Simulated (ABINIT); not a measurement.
An input for ABINIT 10.8.3 (Sr2GaSbO6 (I4/m)):

```
acell 3*1.0 Angstrom
rprim 
  -2.797294000000 2.797294000000 4.052986000000
  2.797294000000 -2.797294000000 4.052986000000
  2.797294000000 2.797294000000 -4.052986000000
ntypat 4
znucl 38 31 51 8
natom 10
typat 1 1 2 3 4 4 4 4 4 4
xred 
  0.750000000000 0.250000000000 0.500000000000
  0.250000000000 0.750000000000 0.500000000000
  0.000000000000 0.000000000000 0.000000000000
  0.500000000000 0.500000000000 0.000000000000
  0.791948000000 0.708613000000 0.500561000000
  0.291387000000 0.791948000000 0.083333333333
  0.708613000000 0.208052000000 0.916666666667
  0.208052000000 0.291387000000 0.499439000000
  0.747908000000 0.747908000000 0.000000000000
  0.252092000000 0.252092000000 0.000000000000
pp_dirpath "pseudos"
pseudos "Sr.upf, Ga.upf, Sb.upf, O.upf"
ecut 45
ngkpt 2 2 2
nshiftk 1
shiftk 0 0 0
kptopt 1
chksymbreak 0
iscf -2
irdden 1
istwfk *1
nband 146
nbdbuf 12
tolwfr 1e-09
nstep 60
prtvol 0
indata_prefix "in"
outdata_prefix "out"
tmpdata_prefix "tmp"
```

```sh
OMP_NUM_THREADS=2 mpirun -n 4 abinit run.abi > log
```

**Question.** Estimate wall time and host memory on 4 MPI ranks of Intel Xeon Platinum 8375C at 2.90GHz (Ice Lake), shared host.

It took 85 s; on shared hardware allow 43 s to 2.8 min. Peak host memory was 0.64 GiB.

[Paths, hosts, dates, memory and timing lines, banners, echoed tables and standing remarks are left out of the program output.]

[Logs are printed without paths, hosts, clocks, repeated set-up lines and the standing remarks that a program may print on its own settings, such as how far it seeks lower states.]

[Runs of the session that timed out or met a known fault of the program may be left out.]

[Hosts, paths, dates, database ids (printed as entryN), source tags and the programs' standing remarks are cut or masked in the printed files.]

[G0W0 gaps are taken among the corrected bands and points alone; a level outside them can change the order at an edge.]

[Where the unnamed code stands beside ABINIT at settings called matched, ABINIT's density can come from a denser mesh and the files from another edition; pairs whose starting gaps differed by over 0.03 eV were left out, so agreement reads better than it is.]
